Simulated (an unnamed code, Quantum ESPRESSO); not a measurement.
# TlBr: heat capacity C_V against temperature, fitted and tested on a withheld row

System: TlBr, 1 Tl and 1 Br in the cell, space group Pm-3m. Cell as run: a = 3.837, b = 3.837, c = 3.837 Å, angles 90.0, 90.0, 90.0°, 2 atoms.

Method: DFT LDA, scalar-relativistic, plane waves, PseudoDojo norm-conserving pseudopotentials (Quantum ESPRESSO 7.5). Settings shared by all rows: cutoff 54 Ry, 6×6×6 k-mesh, fixed occupations, 2×2×2 q-mesh, acoustic sum rule “simple”, DOS mesh 12×12×12. These are harmonic frequencies at zero temperature: anharmonic shifts and linewidths and thermal expansion are left out. Spin-orbit coupling is left out, which can matter for the heavy elements here. The relaxation ran at 54 Ry, under the 62 Ry recommended for these files; the stress of so short a basis can leave the cell about one per cent too small. The cutoff lies under the value recommended for these files.

Harmonic thermodynamic functions per atom, summed over the density of states scaled to three modes an atom; melting is ignored.

Computed values, one withheld:

| temperature (K) | heat capacity C_V (J/mol-atom/K) |
| --- | --- |
| 0 | 0.00 |
| 50 | 19.67 |
| 100 | 23.38 |
| 200 | ? |
| 300 | 24.76 |
| 400 | 24.84 |
| 500 | 24.88 |
| 600 | 24.90 |
| 700 | 24.91 |
| 800 | 24.92 |
| 900 | 24.92 |
| 1000 | 24.93 |

**Question.** Fit the rows given and predict the heat capacity C_V at temperature = 200 K.

**Law.** At high temperature the harmonic heat capacity approaches 3R as C_V = 3R (1 − Θ²/20T² + b/T⁴), a parabola in 1/T², with Θ the second-moment Debye temperature. Only rows above 0.85 × 3R are used. In symbols, C_V = c0 + c1 w + c2 w², w = 10⁴/T², with heat capacity C_V in J/mol-atom/K.

**Fit.** Least squares on 9 rows gives c0 = 24.945, c1 = -1.6739 and c2 = 0.10895.

| temperature (K) | w | computed | fit | computed − fit |
| --- | --- | --- | --- | --- |
| 100 | 1 | 23.38 | 23.380 | 0.000 |
| 300 | 0.11111 | 24.76 | 24.760 | 0.000 |
| 400 | 0.0625 | 24.84 | 24.841 | -0.001 |
| 500 | 0.04 | 24.88 | 24.878 | 0.002 |
| 600 | 0.027778 | 24.90 | 24.899 | 0.001 |
| 700 | 0.020408 | 24.91 | 24.911 | -0.001 |
| 800 | 0.015625 | 24.92 | 24.919 | 0.001 |
| 900 | 0.012346 | 24.92 | 24.924 | -0.004 |
| 1000 | 0.01 | 24.93 | 24.928 | 0.002 |

The intercept, 24.95, stands against 3R = 24.94 J/(mol K). From the linear term, Θ = √(−20 × 10⁴ c1 / c0) = 116 K.

**Prediction.** At temperature = 200 K, w = 0.25, so the law predicts 24.533 J/mol-atom/K. The computed value is 24.54 J/mol-atom/K, within one unit of its last digit of the prediction. The row lies between fitted rows, so this is an interpolation. The miss is of the size of the rounding of the printed values.

Measured cost of this study's runs, whether or not they are used above (LDA, TlBr, 2 atoms, k-mesh 6×6×6, cutoff 54 Ry), on shared hosts:

| program | run | q-mesh | hardware | wall time |
| --- | --- | --- | --- | --- |
| Quantum ESPRESSO's pw.x | SCF | – | 2 MPI ranks of Arm Neoverse N1 | 12 s |
| Quantum ESPRESSO's ph.x | phonons by linear response | 2×2×2 | 2 MPI ranks of Arm Neoverse N1 | 15 min |
| Quantum ESPRESSO's matdyn.x | phonon density of states | 2×2×2 | 1 thread of Arm Neoverse N1 | 1.3 s |

Each time is that of one step. Some steps read the files of earlier runs, which need not all be listed here.

[Hosts, paths, dates, database ids (printed as entryN), source tags and the programs' standing remarks are cut or masked in the printed files.]
